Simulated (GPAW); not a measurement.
# Cost against accuracy in the optics of BN, part 2 of 2

Aim: to see which settings the spectrum of BN depends on, and what each costs. The cell comes from an older database entry, whose edges can differ from later determinations, mostly by under a per cent.

GPAW 26.7.0; DFT, LDA, plane-wave PAW (GPAW data sets), scalar-relativistic, RPA, optical limit.

So far. Step 6 (Scissors of 1.2 eV): ε∞ goes from 4.07 to 3.69, the main peak goes from 5.74 to 6.94 eV and the centre of weight of the strongest loss peak goes from 7.94 to 9.23 eV, at about the same cost with the bands' step included (this step alone took 10 s, against 10 s). Step 6 (Scissors of 1.2 eV): The Im ε, E ∥ x (base run) has its highest peak at 5.77 eV. 

The database entry behind the starting cell differs from later determinations by our own check (about 0.3 % short, minor phase), so it need not match the best structure at ambient conditions.

### 7. Scissors of 1.6 eV (continued)

The runs together, line E ∥ x. Im ε, E ∥ x against photon energy; read off at these points:

| photon energy (eV) | base run | scissors of 1.6 eV |
| --- | --- | --- |
| 0.00 | 0 | 0 |
| 0.50 | 0.0120 | 0.00583 |
| 1.00 | 0.0251 | 0.0120 |
| 1.50 | 0.0410 | 0.0188 |
| 2.00 | 0.0621 | 0.0268 |
| 2.50 | 0.0929 | 0.0367 |
| 3.00 | 0.144 | 0.0497 |
| 3.50 | 0.246 | 0.0677 |
| 4.00 | 0.538 | 0.0947 |
| 4.50 | 2.92 | 0.139 |
| 5.00 | 6.72 | 0.226 |
| 5.50 | 10.0 | 0.451 |
| 5.77 | 11.1 | 0.816 |
| 6.00 | 7.27 | 1.91 |
| 6.50 | 4.98 | 5.76 |
| 7.00 | 2.83 | 8.60 |
| 7.32 | 2.64 | 11.1 |
| 7.50 | 2.21 | 9.22 |
| 8.00 | 1.24 | 5.18 |
| 8.50 | 1.20 | 2.89 |
| 9.00 | 0.842 | 2.60 |
| 9.50 | 0.683 | 1.26 |
| 10.00 | 0.771 | 1.23 |
| 10.50 | 0.651 | 1.02 |
| 11.00 | 0.847 | 0.645 |
| 11.50 | 0.903 | 0.759 |
| 12.00 | 0.844 | 0.655 |
| 12.50 | 1.21 | 0.850 |
| 13.00 | 3.88 | 0.885 |
| 13.50 | 5.84 | 0.812 |

ε∞ goes from 4.07 to 3.58, the main peak goes from 5.74 to 7.34 eV and the centre of weight of the strongest loss peak goes from 7.94 to 9.66 eV, at about the same cost with the bands' step included (this step alone took 10 s, against 10 s).

The Im ε, E ∥ x (base run) has its highest peak at 5.77 eV. 

### 8. Scissors of 2 eV

File df.py:

```python
from gpaw.response.df import DielectricFunction

df = DielectricFunction('full.gpw', frequencies={'type': 'nonlinear', 'domega0': 0.03, 'omega2': 8},
                        ecut=50,
                        eta=0.15,
                        nbands=37,
                        eshift=2.0,
                        txt='df.txt')
for direction in ['x', 'z']:
    df.get_dielectric_function(xc='RPA', direction=direction, filename=f'df_{direction}.csv')
```

The run is started by

```bash
$ OMP_NUM_THREADS=1 python df.py
```

Numbers of over 12 decimals in the logs are rounded to 6 here.

The log of the run:

```text
Using integrator: PointIntegrator
NonLinearFrequencyDescriptor(from 0.000 to 64.819 eV, 497 points)
Nonperiodic BCs:  [False False False]
Using integrator: PointIntegrator
NonLinearFrequencyDescriptor(from 0.000 to 64.819 eV, 497 points)
Nonperiodic BCs:  [False False False]

Calculating chi0 body with:
    Ground state adapter containing:
    Number of spins: 1
    Number of kpoints: 1125
    Number of irreducible kpoints: 119
    Number of completely occupied states: 8
    Number of partially occupied states: 8

    Linear response parametrization:
    q_c: [0.0, 0.0, 0.0]
[...]
Calculating chi0 optical extensions with:
    Ground state adapter containing:
    Number of spins: 1
    Number of kpoints: 1125
    Number of irreducible kpoints: 119
    Number of completely occupied states: 8
    Number of partially occupied states: 8

    Linear response parametrization:
    Number of frequency points: 497
    Planewave cutoff: 50.0
    Number of bands: 37
    Number of planewaves: 37
    Broadening (eta): 0.15
Integrating chi0 head and wings.

Symmetries of q_c:
    Direct symmetries (Uq -> q): 12
    Indirect symmetries (TUq -> q): 0
In total 12 allowed symmetries.

119 groups of equivalent kpoints. 89.422222% reduction.

Integral kind: spectral function wings
```

It took 10 s on 1 thread of Arm Neoverse V2, shared host; peak memory 0.23 GiB.

Read-outs, printed or worked out from the files:

```
electronic dielectric constant ε∞, mean over x, y and z (by symmetry where fewer were run) : 3.490
main peak of Im epsilon, first axis                                                        : 7.737 eV
centre of weight of the strongest loss peak in the window                                  : 10.09 eV
```

The runs together, line E ∥ x. Table of Im ε, E ∥ x by photon energy; read off at these points:

| photon energy (eV) | base run | scissors of 2 eV |
| --- | --- | --- |
| 0.00 | 0 | 0 |
| 0.50 | 0.0120 | 0.00501 |
| 1.00 | 0.0251 | 0.0103 |
| 1.50 | 0.0410 | 0.0160 |
| 2.00 | 0.0621 | 0.0227 |
| 2.50 | 0.0929 | 0.0307 |
| 3.00 | 0.144 | 0.0409 |
| 3.50 | 0.246 | 0.0544 |
| 4.00 | 0.538 | 0.0737 |
| 4.50 | 2.92 | 0.103 |
| 5.00 | 6.72 | 0.153 |
| 5.50 | 10.0 | 0.255 |
| 5.77 | 11.1 | 0.366 |
| 6.00 | 7.27 | 0.547 |
| 6.50 | 4.98 | 2.93 |
| 7.00 | 2.83 | 6.76 |
| 7.50 | 2.21 | 10.1 |
| 7.73 | 1.37 | 11.2 |
| 8.00 | 1.24 | 7.34 |
| 8.50 | 1.20 | 4.96 |
| 9.00 | 0.842 | 2.84 |
| 9.50 | 0.683 | 2.22 |
| 10.00 | 0.771 | 1.25 |
| 10.50 | 0.651 | 1.20 |
| 11.00 | 0.847 | 0.850 |
| 11.50 | 0.903 | 0.691 |
| 12.00 | 0.844 | 0.774 |
| 12.50 | 1.21 | 0.653 |
| 13.00 | 3.88 | 0.852 |
| 13.50 | 5.84 | 0.905 |

ε∞ goes from 4.07 to 3.49, the main peak goes from 5.74 to 7.74 eV and the centre of weight of the strongest loss peak goes from 7.94 to 10.1 eV, at about the same cost with the bands' step included (this step alone took 10 s, against 10 s).

The Im ε, E ∥ x (base run) has its highest peak at 5.77 eV. 

### 9. The ladder

Times include the step that made the bands; memory is that of the last step alone.

Times are for 1 thread of Arm Neoverse V2, shared host. The runs compared:

| no. | run | electronic dielectric constant ε∞, mean over x, y and z (by symmetry where fewer were run) | main peak of Im epsilon, first axis (eV) | centre of weight of the strongest loss peak in the window (eV) | time | memory (GiB) |
| --- | --- | --- | --- | --- | --- | --- |
| 1 | dielectric function, RPA | 4.072 | 5.745 | 7.944 | 1.8 min | 0.23 |
| 2 | scissors of 0.4 eV | 3.930 | 6.145 | 8.376 | 1.8 min | 0.23 |
| 3 | scissors of 0.8 eV | 3.803 | 6.538 | 8.807 | 1.8 min | 0.23 |
| 4 | scissors of 1.2 eV | 3.688 | 6.939 | 9.235 | 1.8 min | 0.23 |
| 5 | scissors of 1.6 eV | 3.585 | 7.339 | 9.661 | 1.8 min | 0.23 |
| 6 | scissors of 2 eV | 3.490 | 7.737 | 10.09 | 1.8 min | 0.23 |

### 10. Results

| Property | Result |
| --- | --- |
| electronic dielectric constant ε∞, mean over x, y and z (by symmetry where fewer were run) (RPA) | 4.07 |
| main peak of Im epsilon, first axis | 5.74 eV |
| centre of weight of the strongest loss peak in the window, first axis | 7.94 eV |

**Reading.** ε∞ moves most in “scissors of 2 eV” (-14 %), “scissors of 1.6 eV” (-12 %) and “scissors of 1.2 eV” (-9 %). On the mesh the gap is 4.08 eV and the least direct gap 4.50 eV, so on this mesh the band edges lie at different points. Across the runs of step 9 the electronic dielectric constant ε∞, mean over x, y and z (by symmetry where fewer were run) runs from 3.49 (scissors of 2 eV) to 4.07 (dielectric function, RPA). Excitons and phonon-assisted transitions are missing; LDA gaps are as a rule too small, which pulls the onset down and ε∞ up. The sum runs over mesh points, so small or evenly spaced maxima can still be ripples of the mesh.

[Machine, clock and banner lines and Python warnings are left out of the logs.]

[Logs are printed without paths, hosts, clocks, repeated set-up lines and the standing remarks that a program may print on its own settings, such as how far it seeks lower states.]

[Hosts, paths, dates, database ids (printed as entryN), source tags and the programs' standing remarks are cut or masked in the printed files.]
